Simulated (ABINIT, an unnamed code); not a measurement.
# Cs2GeF6 (Fm-3m): one start, several treatments of the self-energy, part 2 of 2

How much does the gap of Cs2GeF6 (Fm-3m) depend on the approximation to the self-energy?

ABINIT 10.8.3; LDA and many-body steps on it, plane waves. Known limits of the many-body steps: not at the basis limit; no spin-orbit coupling; coarse k mesh.

So far. Step 5 (G0W0, Engel-Farid plasmon pole): Against G0W0 in ABINIT (2×2×2 mesh, 145 bands, screening to 141.5 eV, Godby-Needs plasmon pole), the gap moves by +0.020 eV. Step 6 (G0W0, Hybertsen-Louie plasmon pole): Against G0W0 in ABINIT (2×2×2 mesh, 145 bands, screening to 141.5 eV, Godby-Needs plasmon pole), the gap moves by +0.407 eV.

The database entry behind the starting cell is an old determination (1927), so it need not match the best structure at ambient conditions.

## Step 7: One-shot Hartree-Fock

This step: one-shot Hartree-Fock on LDA, plane waves, norm-conserving pseudopotentials.

run.abi

```
acell 3*1.0 Angstrom
rprim 
  0.000000000000 4.495000000000 4.495000000000
  4.495000000000 0.000000000000 4.495000000000
  4.495000000000 4.495000000000 0.000000000000
ntypat 3
znucl 55 32 9
natom 9
typat 1 1 2 3 3 3 3 3 3
xred 
  0.250000000000 0.250000000000 0.250000000000
  0.750000000000 0.750000000000 0.750000000000
  0.000000000000 0.000000000000 0.000000000000
  0.800000000000 0.200000000000 0.200000000000
  0.200000000000 0.800000000000 0.200000000000
  0.200000000000 0.800000000000 0.800000000000
  0.800000000000 0.200000000000 0.800000000000
  0.200000000000 0.200000000000 0.800000000000
  0.800000000000 0.800000000000 0.200000000000
pp_dirpath "pseudos"
pseudos "Cs.upf, Ge.upf, F.upf"
ecut 56
ngkpt 2 2 2
nshiftk 1
shiftk 0 0 0
kptopt 1
chksymbreak 0
istwfk *1
occopt 1
irdwfk 1
optdriver 4
nband 45
gwcalctyp 5
ecutsigx 56
symsigma 1
nkptgw 1
kptgw 
  0.0000000000 0.0000000000 0.0000000000
bdgw 
  39 44
ixc_sigma 40
fftgw 31
indata_prefix "in"
outdata_prefix "out"
tmpdata_prefix "tmp"
```

Started as:

```
$ OMP_NUM_THREADS=1 mpirun -n 8 abinit run.abi > log
```

Numbers of over 12 decimals in the logs are rounded to 6 here.

What it wrote:

```text
.Version 10.8.3 of ABINIT. v10.8.2 released Aug 2026.

 Symmetries : space group Fm -3 m (#225); Bravais cF (face-center cubic)
[... echo of the input left out ...]
== DATASET  1 ==================================================================
-   mpi_nproc: 8, omp_nthreads: 1 (-1 if OMP is not activated)

--- !DatasetInfo
iteration_state: {dtset: 1, }
dimensions: {natom: 9, nkpt: 3, mband: 45, nsppol: 1, nspinor: 1, nspden: 1, mpw: 24628, }
cutoff_energies: {ecut:  56.0, pawecutdg:  -1.0, }
[...]
42   4.822 -12.263  -7.488   0.000   1.000   0.000  -7.488   4.775   9.597
       43   7.199  -8.399  -3.707   0.000   1.000   0.000  -3.707   4.693  11.892
       44   7.199  -8.399  -3.707   0.000   1.000   0.000  -3.707   4.693  11.892

== END DATASET(S) ==============================================================
================================================================================

 -outvars: echo values of variables after computation  --------
           etotal      0.0000000000E+00
            nband          45
             nkpt           3
          spgroup         225
 [... the other variables as echoed above ...]

 Calculation completed.
```

Numbers from this step:

```yaml
quasiparticle_gap_on_the_points_computed: 18.70 eV
starting_gap_on_the_mesh: 6.312 eV
k_of_the_valence_top: 0, 0, 0
k_of_the_conduction_bottom: 0, 0, 0
least_direct_quasiparticle_gap_on_the_computed_points: 18.70 eV
```

Against G0W0 in ABINIT (2×2×2 mesh, 145 bands, screening to 141.5 eV, Godby-Needs plasmon pole), the gap moves by +8.190 eV.

## Step 8: Screening, 2×2×2 mesh, 145 bands, screening to 141.5 eV

This step: RPA screening on LDA, plane waves, norm-conserving pseudopotentials.

Edit run.abi of step 7 so:

```diff
@@ -30,14 +30,13 @@
 irdwfk 1
-optdriver 4
-nband 45
-gwcalctyp 5
-ecutsigx 56
-symsigma 1
-nkptgw 1
-kptgw 
-  0.0000000000 0.0000000000 0.0000000000
-bdgw 
-  39 44
-ixc_sigma 40
-fftgw 31
+optdriver 3
+nband 145
+ecuteps 5.2
+inclvkb 2
+awtr 1
+symchi 1
+gwcalctyp 2
+nfreqre 16
+freqremax 40 eV
+nfreqim 8
+spmeth 0
 indata_prefix "in"
```

What it wrote:

```text
.Version 10.8.3 of ABINIT. v10.8.2 released Aug 2026.

 Symmetries : space group Fm -3 m (#225); Bravais cF (face-center cubic)
[... echo of the input left out ...]
== DATASET  1 ==================================================================
-   mpi_nproc: 8, omp_nthreads: 1 (-1 if OMP is not activated)

--- !DatasetInfo
iteration_state: {dtset: 1, }
dimensions: {natom: 9, nkpt: 3, mband: 145, nsppol: 1, nspinor: 1, nspden: 1, mpw: 24628, }
cutoff_energies: {ecut:  56.0, pawecutdg:  -1.0, }
electrons: {nelect:   8.20000000E+01, charge:   0.00000000E+00, occopt:   1.00000000E+00, tsmear:   1.00000000E-02, }

 SCREENING: Calculation of the susceptibility and dielectric matrices

 Based on a program developped by R.W. Godby, V. Olevano, G. Onida, and L. Reining.
 Incorporated in ABINIT by V. Olevano, G.-M. Rignanese, and M. Torrent.
.Using double precision arithmetic ; gwpc =  8

[... cell and pseudopotentials left out ...]
--------------------------------------------------------------------------------

 ==== K-mesh for the wavefunctions ====
 Number of points in the irreducible wedge :     3
[... list of points left out ...]
 Together with 48 symmetry operations and time-reversal symmetry
 yields     8 points in the full Brillouin Zone.

 ==== Q-mesh for the screening function ====
 Number of points in the irreducible wedge :     3
[... list of points left out ...]
 Together with 48 symmetry operations and time-reversal symmetry
 yields     8 points in the full Brillouin Zone.

 setmesh: FFT mesh size selected  =    54x   54x   54
          total number of points  =       157464

 vcoul_init : cutoff-mode = AUXILIARY_FUNCTION
 q-points for optical limit:   1
     1)      0.000010    0.000020    0.000030

- screening: taking advantage of time-reversal symmetry
- Maximum band index for partially occupied states nbvw = 41
- Remaining bands to be divided among processors   nbcw = 104
- Number of bands treated by each node ~13

 Number of electrons calculated from density =   82.0000; Expected =   82.0000
 average of density, n =  0.066896
 r_s =    1.5282
 omega_plasma =   24.9491 [eV]

 calculating chi0 at frequencies [eV] :
  1    0.000000E+00    0.000000E+00
  2    2.666667E+00    0.000000E+00
  3    5.333333E+00    0.000000E+00
[...]
23    0.000000E+00    6.354099E+01
 24    0.000000E+00    8.946640E+01

--------------------------------------------------------------------------------
  q-point number  1        q = ( 0.000000, 0.000000, 0.000000) [r.l.u.]
--------------------------------------------------------------------------------
[... chi0 elements left out ...]
  [... further frequencies ...]

 No. of calculated frequencies >  15, stop printing
 For q-point:  0.000010 0.000020 0.000030
  dielectric constant =   2.0121
  dielectric constant without local fields =   2.2979

  Average fulfillment of the sum rule on Im[epsilon] for q-point    1 :     33.15  [%]
[... wings left out ...]
  q-point number  2        q = ( 0.500000, 0.000000, 0.000000) [r.l.u.]
--------------------------------------------------------------------------------
[... chi0 elements left out ...]
  [... further frequencies ...]

 No. of calculated frequencies >  15, stop printing
  Average fulfillment of the sum rule on Im[epsilon] for q-point    2 :     37.98  [%]

 [... 1 further q-points ...]
```

This step gave:

* ε∞ with local fields, on this mesh, along the program's q direction: 2.012
* the same without local fields: 2.298
* plasma frequency: 24.95 eV
* plane waves in the screening matrix: 725

## Step 9: G0W0, contour deformation

This step: G0W0 on LDA, plane waves, norm-conserving pseudopotentials.

Edit run.abi of step 8 so:

```diff
@@ -30,13 +30,15 @@
 irdwfk 1
-optdriver 3
+optdriver 4
 nband 145
+gwcalctyp 2
+ecutsigx 56
+symsigma 1
+nkptgw 1
+kptgw 
+  0.0000000000 0.0000000000 0.0000000000
+bdgw 
+  39 44
 ecuteps 5.2
-inclvkb 2
-awtr 1
-symchi 1
-gwcalctyp 2
-nfreqre 16
-freqremax 40 eV
-nfreqim 8
-spmeth 0
+irdscr 1
+gwmem 01
 indata_prefix "in"
```

What it wrote:

```text
.Version 10.8.3 of ABINIT. v10.8.2 released Aug 2026.

 Symmetries : space group Fm -3 m (#225); Bravais cF (face-center cubic)
[... echo of the input left out ...]
== DATASET  1 ==================================================================
-   mpi_nproc: 8, omp_nthreads: 1 (-1 if OMP is not activated)

--- !DatasetInfo
iteration_state: {dtset: 1, }
dimensions: {natom: 9, nkpt: 3, mband: 145, nsppol: 1, nspinor: 1, nspden: 1, mpw: 24628, }
cutoff_energies: {ecut:  56.0, pawecutdg:  -1.0, }
[...]
40  -1.490 -22.553 -30.168   5.376   0.793  -0.261 -24.329  -1.776  -3.266
[...]
44   7.199  -8.399  -3.707  -2.351   0.889  -0.125  -6.318   2.081   9.281
       44   0.000   0.000   0.000  -0.000   0.000   0.000  -0.000  -0.000  -0.000

== END DATASET(S) ==============================================================
================================================================================

 -outvars: echo values of variables after computation  --------
           etotal      0.0000000000E+00
            nband         145
             nkpt           3
          spgroup         225
 [... the other variables as echoed above ...]

 Calculation completed.
```

Numbers from this step:

```yaml
g0w0_gap_on_the_points_computed: 10.49 eV
starting_gap_on_the_mesh: 6.312 eV
k_of_the_valence_top: 0, 0, 0
k_of_the_conduction_bottom: 0, 0, 0
least_direct_g0w0_gap_on_the_computed_points: 10.49 eV
```

Against G0W0 in ABINIT (2×2×2 mesh, 145 bands, screening to 141.5 eV, Godby-Needs plasmon pole), the gap moves by −0.022 eV.

## Step 10: The runs together

| run | mesh | bands | screening cutoff (eV) | DFT gap (eV) | gap on the mesh (eV) | direct (eV) | ε∞ used |
| --- | --- | --- | --- | --- | --- | --- | --- |
| G0W0, Godby-Needs plasmon pole | 2×2×2 | 145 | 141.5 | 6.312 | 10.511 | 10.511 | 2.01 |
| G0W0, Engel-Farid plasmon pole | 2×2×2 | 145 | 141.5 | 6.312 | 10.531 | 10.531 | 2.01 |
| G0W0, Hybertsen-Louie plasmon pole | 2×2×2 | 145 | 141.5 | 6.312 | 10.918 | 10.918 | 2.01 |
| one-shot Hartree-Fock | 2×2×2 | - | - | 6.312 | 18.701 | 18.701 | - |
| G0W0, contour deformation | 2×2×2 | 145 | 141.5 | 6.312 | 10.489 | 10.489 | 2.01 |

## Step 11: What came out

- G0W0, Godby-Needs plasmon pole: 10.511 eV
- G0W0, Engel-Farid plasmon pole: 10.531 eV
- G0W0, Hybertsen-Louie plasmon pole: 10.918 eV
- one-shot Hartree-Fock: 18.701 eV
- G0W0, contour deformation: 10.489 eV
- known limits: not at the basis limit; no spin-orbit coupling; coarse k mesh

G0W0, Engel-Farid plasmon pole: +0.020 eV against G0W0, Godby-Needs plasmon pole. G0W0, Hybertsen-Louie plasmon pole: +0.407 eV against G0W0, Godby-Needs plasmon pole. One-shot Hartree-Fock: +8.190 eV against G0W0, Godby-Needs plasmon pole. G0W0, contour deformation: −0.022 eV against G0W0, Godby-Needs plasmon pole. Bare exchange alone opens the gap to 18.70 eV; against G0W0, correlation takes back 8.19 eV. Bands and cutoff are finite, so the gap is not at the basis limit. The miss can reach some tenths of an eV and take either sign; the mesh is an error of its own. In the G0W0 runs levels were corrected at 1 k point alone, so a gap called «on the mesh» is the least over those, and an edge elsewhere would be missed. The 2×2×2 mesh is coarse for this cell, which bears on the long-range parts of exchange and screening. The many-body steps are scalar-relativistic: spin-orbit coupling is not in them.

[Paths, hosts, dates, memory and timing lines, banners, echoed tables and standing remarks are left out of the program output.]

[Logs are printed without paths, hosts, clocks, repeated set-up lines and the standing remarks that a program may print on its own settings, such as how far it seeks lower states.]

[Runs of the session that timed out or met a known fault of the program may be left out.]

[Hosts, paths, dates, database ids (printed as entryN), source tags and the programs' standing remarks are cut or masked in the printed files.]

[G0W0 gaps are taken among the corrected bands and points alone; a level outside them can change the order at an edge.]

[Where the unnamed code stands beside ABINIT at settings called matched, ABINIT's density can come from a denser mesh and the files from another edition; pairs whose starting gaps differed by over 0.03 eV were left out, so agreement reads better than it is.]
